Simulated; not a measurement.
# Band gap of InSe (P6_3/mmc) from density functionals to GW, part 2 of 2

What gap does each level of theory give for InSe (P6_3/mmc), and in what time?

Density functionals, hybrids and G0W0, plane waves, PAW. Known limits of the many-body steps: finite bands, screening cutoff and k mesh; no spin-orbit coupling in G0W0; d shells not analysed; large ε∞ on the G0W0 mesh.

So far. Step 6 (PBE0 on the 6×6×2 mesh): Over mesh and listed points the gap is 1.663 eV, direct, at k = Γ. PBE0 against HSE06: 1.663 − 1.080 = +0.583 eV, with the same mesh, files and cutoff, and both edges at the same k points. Step 7 (DDH-PBE0 on the 6×6×2 mesh): Over mesh and listed points the gap is 0.939 eV, direct, at k = Γ. DDH-PBE0 against PBE0: 0.939 − 1.663 = −0.724 eV, with the same mesh, files and cutoff, and both edges at the same k points.

The database entry behind the starting cell differs from later determinations by our own check (c about 1.7 % long), so it need not match the best structure at ambient conditions.

In doubt: masses and optical values from hybrid runs of this build are listed as unsure (step 9), which bears on the screening that GW takes from such a start.

**8. G0W0@PBE, 6×6×2 mesh, 904 empty bands, screening to 140 eV**

G0W0 replaces the xc potential by a self-energy built once from the orbitals of the start. Levels are corrected in the window of bands that the input names, at points of the mesh.

This step: G0W0 on PBE, plane waves, PAW.

The input, input.yaml:

```yaml
crystal:
  lattice:
    - [4.05, 0.0, 0.0]
    - [-2.025, 3.5074028853, 0.0]
    - [0.0, 0.0, 16.93]
  atoms:
    - { symbol: In, position: [0.3333333333, 0.6666666667, 0.167295402] }
    - { symbol: In, position: [0.6666666667, 0.3333333333, 0.667295402] }
    - { symbol: In, position: [0.3333333333, 0.6666666667, 0.332704598] }
    - { symbol: In, position: [0.6666666667, 0.3333333333, 0.832704598] }
    - { symbol: Se, position: [0.3333333333, 0.6666666667, 0.5918148106] }
    - { symbol: Se, position: [0.6666666667, 0.3333333333, 0.0918148106] }
    - { symbol: Se, position: [0.3333333333, 0.6666666667, 0.9081851894] }
    - { symbol: Se, position: [0.6666666667, 0.3333333333, 0.4081851894] }
kpoints:
  mp_grid: { grid: [6, 6, 2] }
hamiltonian:
  xc: pbe
scf:
  occupations: { method: fixed }
gw:
  n_empty_bands: 904
  ecut_chi: 140.0
  qp_bands: [v2, c2]
  qp_kpoints: band_edges
  screening: { model: contour_deformation }
```

Command:

```bash
$ dft run input.yaml --threads 2 --pin off --max-ram 92160MiB --backend cuda --events-out ev --progress --plain --runs-dir out --devices 1 --max-vram 13GiB  # rebuilt from the run's record
```

Numbers of over 12 decimals in the logs are rounded to 6 here.

Output:

```text
GPUs: using 1 of 1 available (devices: 1).
[...]
GPU FFT provider: cuFFT
GPU libraries: cuBLAS 13.8.2, cuFFT 12.4.0, cuSOLVER 12.3.4
Crystal: 8 atoms, lattice volume = 240.490 Å³
Basis set: ecut = 420 eV, 4701 PW (Γ)
Bands: 70, of which v1, the nominal top of the filled ones, is band 58 counted from 1 (57 counted from 0)
Symmetry: 24 space group operations
[...]
k-points: 14 of 72
[...]
3    59      8.7209   -11.0319    -3.6005   -14.7398  0.7207     8.8300     8.8283  root
[...]
13    57      5.3862   -15.8061     1.4225   -13.6259  0.7034     4.7118     4.6285  root
    13    58      5.3862   -15.8061     1.4225   -13.6259  0.7034     4.7118     4.6285  root
    13    59      8.7363    -6.7961    -3.4664   -10.1830  0.7332     8.6577     8.6568  root
    13    60      8.7363    -6.7961    -3.4664   -10.1830  0.7332     8.6577     8.6568  root
[key lines of the parts left out:]
SCF converged after 7 iterations
Free energy (F): -44271.810606 eV
Fermi energy:    6.917637 eV
```

Run time: 2.1 min. Hardware: 1 × NVIDIA H100 80GB HBM3 (shared by 6 runs) with 2 threads of AMD EPYC 7R13 (Zen 3), shared host; peak memory 4.4 GiB; 3.5 min of CPU time.

This step gave:

```
bands summed                                    : 962
RPA ε∞ on this mesh (eigenvalues)               : 8.082, 8.082, 34.17
plane waves in the screening matrix             : 897
G0W0 gap over the corrected points              : 1.106 eV
k of the valence top                            : 0, 0, 0
k of the conduction bottom                      : 0, 0, 0
starting gap on the mesh                        : 0.3527 eV
Z at the valence top                            : 0.7124
Z at the conduction bottom                      : 0.7364
least direct G0W0 gap over the corrected points : 1.106 eV
```

Over 11 of 14 irreducible mesh points the G0W0 gap is 1.106 eV, direct, at k = Γ. The PBE gap of this run on the mesh is 0.353 eV. The two states that bound the G0W0 gap lie that far apart at the start, so the correction of the gap is 1.106 − 0.353 = +0.753 eV. The program marks 7 of the 44 corrected levels as in doubt (energies apart, Σc rises), among them the valence top.

**9. G0W0@HSE06, 6×6×2 mesh, 420 empty bands, screening to 84 eV**

This step: G0W0 on HSE06, plane waves, PAW.

input.yaml: that of step 8 with these lines changed.

```diff
@@ -17,3 +17,3 @@
 hamiltonian:
-  xc: pbe
+  xc: hse06
 scf:
@@ -21,4 +21,4 @@
 gw:
-  n_empty_bands: 904
-  ecut_chi: 140.0
+  n_empty_bands: 420
+  ecut_chi: 84
   qp_bands: [v2, c2]
```

Output:

```text
GPUs: using 1 of 1 available (devices: 1).
[...]
GPU FFT provider: cuFFT
GPU libraries: cuBLAS 13.8.2, cuFFT 12.4.0, cuSOLVER 12.3.4
Crystal: 8 atoms, lattice volume = 240.490 Å³
Basis set: ecut = 420 eV, 4701 PW (Γ)
Bands: 70, of which v1, the nominal top of the filled ones, is band 58 counted from 1 (57 counted from 0)
Symmetry: 24 space group operations
[...]
k-points: 14 of 72
[...]
1    59      8.3146   -10.5542    -3.0357   -13.8179  0.7999     8.5432     8.5425  root
     1    60      8.3146   -10.5542    -3.0357   -13.8179  0.7999     8.5432     8.5425  root
[...]
13    57      4.8372   -15.6688     1.4597   -13.9839  0.7777     4.6110     4.6119  root
    13    58      4.8372   -15.6688     1.4597   -13.9839  0.7777     4.6110     4.6119  root
    13    59      8.8662    -6.4615    -3.2323    -9.7183  0.8045     8.8908     8.8908  root
    13    60      8.8662    -6.4615    -3.2323    -9.7183  0.8045     8.8908     8.8908  root
[key lines of the parts left out:]
Free energy (F): -44293.860726 eV
Fermi energy:    6.494166 eV
```

It took 2.5 min on 1 × NVIDIA H100 80GB HBM3 (shared by 6 runs) with 2 threads; peak memory 3.5 GiB.

Numbers from this step:

```
bands summed                                    : 478
RPA ε∞ on this mesh (eigenvalues)               : 6.158, 6.158, 6.508
plane waves in the screening matrix             : 379
G0W0 gap over the corrected points              : 1.439 eV
k of the valence top                            : 0, 0, 0
k of the conduction bottom                      : 0, 0, 0
starting gap on the mesh                        : 1.080 eV
Z at the valence top                            : 0.7850
Z at the conduction bottom                      : 0.8083
least direct G0W0 gap over the corrected points : 1.439 eV
```

Over 11 of 14 irreducible mesh points the G0W0 gap is 1.439 eV, direct, at k = Γ. The HSE06 gap of this run on the mesh is 1.080 eV. The two states that bound the G0W0 gap lie that far apart at the start, so the correction of the gap is 1.439 − 1.080 = +0.359 eV. G0W0@HSE06 against G0W0@PBE with 478 bands (a further run, in the table below): 1.439 − 0.912 = +0.527 eV, with the same mesh, files and cutoffs, and both edges at the same k points.

**10. G0W0@LDA, 6×6×2 mesh, 420 empty bands, screening to 84 eV**

This step: G0W0 on LDA, plane waves, PAW.

input.yaml: that of step 9 with these lines changed.

```diff
@@ -17,3 +17,3 @@
 hamiltonian:
-  xc: hse06
+  xc: lda
 scf:
```

Output:

```text
GPUs: using 1 of 1 available (devices: 1).
[...]
GPU FFT provider: cuFFT
GPU libraries: cuBLAS 13.8.2, cuFFT 12.4.0, cuSOLVER 12.3.4
Crystal: 8 atoms, lattice volume = 240.490 Å³
Basis set: ecut = 420 eV, 4701 PW (Γ)
Bands: 70, of which v1, the nominal top of the filled ones, is band 58 counted from 1 (57 counted from 0)
Symmetry: 24 space group operations
[...]
k-points: 14 of 72
[...]
1    60      7.6257   -11.5311    -2.6824   -14.8251  0.5684     7.9567     8.2373  root ?
[...]
13    57      5.0539   -15.8580     1.6584   -14.0158  0.5556     4.8972     4.8701  root ?
    13    58      5.0539   -15.8580     1.6584   -14.0158  0.5556     4.8972     4.8701  root ?
    13    59      8.3436    -6.8170    -3.5394   -10.5809  0.5741     8.5375     8.5681  root ?
    13    60      8.3436    -6.8170    -3.5394   -10.5809  0.5741     8.5375     8.5681  root ?
[key lines of the parts left out:]
SCF converged after 7 iterations
Free energy (F): -43365.354255 eV
Fermi energy:    6.602108 eV
```

Wall time 55 s (1 × NVIDIA H100 80GB HBM3 (shared by 6 runs) with 2 threads); peak memory 2.2 GiB; 84 s of CPU time.

Numbers from this step:

| Property | Result |
| --- | --- |
| bands summed | 478 |
| RPA ε∞ on this mesh (eigenvalues) | 9.015, 9.015, 588.0 |
| plane waves in the screening matrix | 379 |
| G0W0 gap over the corrected points | 0.8675 eV |
| k of the valence top | 0, 0, 0 |
| k of the conduction bottom | 0, 0, 0 |
| starting gap on the mesh | 0.1274 eV |
| Z at the valence top | 0.5622 |
| Z at the conduction bottom | 0.5768 |
| least direct G0W0 gap over the corrected points | 0.8675 eV |

Over 11 of 14 irreducible mesh points the G0W0 gap is 0.868 eV, direct, at k = Γ. The LDA gap of this run on the mesh is 0.127 eV. The two states that bound the G0W0 gap lie that far apart at the start, so the correction of the gap is 0.868 − 0.127 = +0.741 eV. G0W0@LDA against G0W0@HSE06 with 478 bands: 0.868 − 1.439 = −0.571 eV, with the same mesh, files and cutoffs, and both edges at the same k points. The program doubts an edge level of G0W0@LDA with 478 bands (6×6×2, soft_2 PAW). The program marks 44 of the 44 corrected levels as in doubt (Z under floor, Σc rises, energies apart), among them the valence top and conduction bottom.

**11. All levels together**

Each gap is the least one over the points named; times are wall times on shared hosts, not benchmarks. A G0W0 time includes the run's own self-consistent start. Runs with listed points see these and the mesh alone, so an edge that moves elsewhere is missed. Rows marked * are further runs, not shown as steps, whose inputs differ from the G0W0 step on the same start in the columns given; solver thresholds can differ too. Rows marked ? have an edge level that the program doubts.

| level | mesh | files, cutoff | bands summed, screening | points | gap (eV) | valence top | conduction bottom | least direct gap (eV) | time |
| --- | --- | --- | --- | --- | --- | --- | --- | --- | --- |
| LDA | 6×6×2 | soft_2 PAW, 420 eV | - | mesh and listed points | 0.127 | Γ | Γ | 0.127 | 3.2 s |
| PBE | 6×6×2 | soft_2 PAW, 420 eV | - | mesh and path | 0.353 | Γ | Γ | 0.353 | 5.3 s |
| PBE+SOC | 6×6×2 | soft_2 PAW, 420 eV | - | mesh and listed points | 0.328 | Γ | Γ | 0.328 | 9.6 s |
| HSE06 | 6×6×2 | soft_2 PAW, 420 eV | - | mesh and listed points | 1.080 | Γ | Γ | 1.080 | 56 s |
| PBE0 | 6×6×2 | soft_2 PAW, 420 eV | - | mesh and listed points | 1.663 | Γ | Γ | 1.663 | 61 s |
| DDH-PBE0 | 6×6×2 | soft_2 PAW, 420 eV | - | mesh and listed points | 0.939 | Γ | Γ | 0.939 | 3.6 min |
| G0W0@PBE*? | 6×6×2 | soft_2 PAW, 420 eV | 206, 42 eV | 11 of 14 irreducible mesh points | 1.068 | Γ | Γ | 1.068 | 25 s |
| G0W0@PBE* | 6×6×2 | soft_2 PAW, 420 eV | 478, 84 eV | 11 of 14 irreducible mesh points | 0.912 | Γ | Γ | 0.912 | 41 s |
| G0W0@PBE? | 6×6×2 | soft_2 PAW, 420 eV | 962, 140 eV | 11 of 14 irreducible mesh points | 1.106 | Γ | Γ | 1.106 | 2.1 min |
| G0W0@HSE06 | 6×6×2 | soft_2 PAW, 420 eV | 478, 84 eV | 11 of 14 irreducible mesh points | 1.439 | Γ | Γ | 1.439 | 2.5 min |
| G0W0@LDA? | 6×6×2 | soft_2 PAW, 420 eV | 478, 84 eV | 11 of 14 irreducible mesh points | 0.868 | Γ | Γ | 0.868 | 55 s |

**12. Outcome**

```yaml
lda_over_mesh_and_listed_points: 0.127 eV
pbe_over_mesh_and_path: 0.353 eV
pbe_soc_over_mesh_and_listed_points: 0.328 eV
hse06_over_mesh_and_listed_points: 1.080 eV
pbe0_over_mesh_and_listed_points: 1.663 eV
ddh_pbe0_over_mesh_and_listed_points: 0.939 eV
g0w0_pbe_962_bands_6x6x2_over_11_of_14_irreducible_mesh_points: 1.106 eV
g0w0_hse06_over_11_of_14_irreducible_mesh_points: 1.439 eV
g0w0_lda_over_11_of_14_irreducible_mesh_points: 0.868 eV
known_limits: finite bands, screening cutoff and k mesh; no spin-orbit coupling in G0W0; d shells not analysed; large ε∞ on the G0W0 mesh
```

**Reading.** The rows run from 0.127 eV (LDA) to 1.663 eV (PBE0). They differ in bands and screening cutoff of G0W0 and the points over which the gap was sought as well as in level, so only pairs that share these are like for like. PBE+SOC against PBE: 0.328 − 0.353 = −0.025 eV, with the same mesh, set of files (read in its fully relativistic form for the spin-orbit run) and cutoff, and both edges at the same k points. The spin-orbit run sees mesh and listed points alone, so its gap is an upper bound: the coupling can move an edge off these points, and the change over the zone, its sign included where it is small, is not known. HSE06 against PBE: 1.080 − 0.353 = +0.727 eV, with the same mesh, files and cutoff, and both edges at the same k points. PBE0 against HSE06: 1.663 − 1.080 = +0.583 eV, with the same mesh, files and cutoff, and both edges at the same k points. DDH-PBE0 against PBE0: 0.939 − 1.663 = −0.724 eV, with the same mesh, files and cutoff, and both edges at the same k points. G0W0@HSE06 against G0W0@PBE with 478 bands: 1.439 − 0.912 = +0.527 eV, with the same mesh, files and cutoffs, and both edges at the same k points. G0W0@LDA against G0W0@HSE06 with 478 bands: 0.868 − 1.439 = −0.571 eV, with the same mesh, files and cutoffs, and both edges at the same k points. The program doubts an edge level of G0W0@LDA with 478 bands (6×6×2, soft_2 PAW). The dielectric-dependent hybrid took 0.118 of exact exchange, against 0.25 in PBE0. G0W0@PBE (962 bands, 6×6×2) moves the gap of its own start on the mesh by 1.106 − 0.353 = +0.753 eV, between the same two levels. Both edges that PBE shows over mesh and path lie at k points where levels were corrected. Levels at other points were not corrected, so a lower G0W0 gap elsewhere in the zone is not ruled out. G0W0@HSE06 moves the gap of its own start on the mesh by 1.439 − 1.080 = +0.359 eV, between the same two levels. Both edges that HSE06 shows over mesh and listed points lie at k points where levels were corrected. Levels at other points were not corrected, so a lower G0W0 gap elsewhere in the zone is not ruled out. G0W0@LDA moves the gap of its own start on the mesh by 0.868 − 0.127 = +0.741 eV, between the same two levels. Both edges that LDA shows over mesh and listed points lie at k points where levels were corrected. Levels at other points were not corrected, so a lower G0W0 gap elsewhere in the zone is not ruled out. What spin-orbit coupling does to the G0W0 levels was not computed, so no sum with the G0W0 gap is formed. For G0W0@PBE: from 206 bands and 42 eV to 962 bands and 140 eV the gap moves by 1.106 − 1.068 = +0.038 eV (rung by rung 1.068, 0.912, 1.106 eV); bands and screening cutoff rise together, so their parts are not told apart. An edge row is in doubt in the runs with 206 and 962 bands, so no limit is drawn and it is not known. The other G0W0 rows are shown at one basis each (478 bands), so their distance from the limit is not known here. For G0W0@PBE (962 bands, 6×6×2): the program marks 7 of the 44 corrected levels as in doubt (energies apart, Σc rises), among them the valence top. For G0W0@LDA: the program marks 44 of the 44 corrected levels as in doubt (Z under floor, Σc rises, energies apart), among them the valence top and conduction bottom. The G0W0 runs are scalar-relativistic. One-shot GW is known to converge slowly in bands for compounds with shallow d shells. The cell holds In; the filling of the d shell and its place against the gap were not analysed here. The largest eigenvalue of the RPA ε∞ is large: 34 in G0W0@PBE (6×6×2, 962 bands), 588 in G0W0@LDA (6×6×2, 478 bands), 34 in G0W0@PBE (6×6×2, 206 bands) and 34 in G0W0@PBE (6×6×2, 478 bands). A perturbation-theory run of this series on PBE, not shown as a step (6×6×2 (response on 1536 points) mesh, soft_2 PAW), gives 8.1 and 9.1, so a mesh with so large a value overstates the long-range screening, which bears on the G0W0 gap by an amount not known here. No pair of G0W0 runs that differ in the mesh alone is shown (6×6×2 is a supercell whose nearest images lie 24 Å apart), so the error from the mesh is not known here. G0W0@PBE runs of this series with other atomic data on the same mesh, not shown as steps, give 0.915 eV (hard PAW, 710 eV, 494 bands, screening to 84 eV; the table's row with the same empty bands and screening cutoff has 0.912 eV); where bands and cutoffs differ too, the part of the files is not isolated.

[Paths, hosts, dates, memory and timing lines, banners, echoed tables and standing remarks are left out of the program output.]

[Logs are printed without paths, hosts, clocks, repeated set-up lines and the standing remarks that a program may print on its own settings, such as how far it seeks lower states.]

[Runs of the session that timed out or met a known fault of the program may be left out.]

[Cells called generated may have been cut or substituted from an entry of the Crystallography Open Database or the Materials Project.]

[Hosts, paths, dates, database ids (printed as entryN), source tags and the programs' standing remarks are cut or masked in the printed files.]

[Where an RPA ε∞ is given, it is that of the G0W0 mesh and is not shown converged in it. Names of k-points follow the symmetry that the program found, which can be lower than the space group named. Band edges on a path are those of the sampled points; other points can move an edge, and change direct to indirect where valleys lie close.]

[Hybrid gaps are those of their k-mesh and are not shown converged in it.]
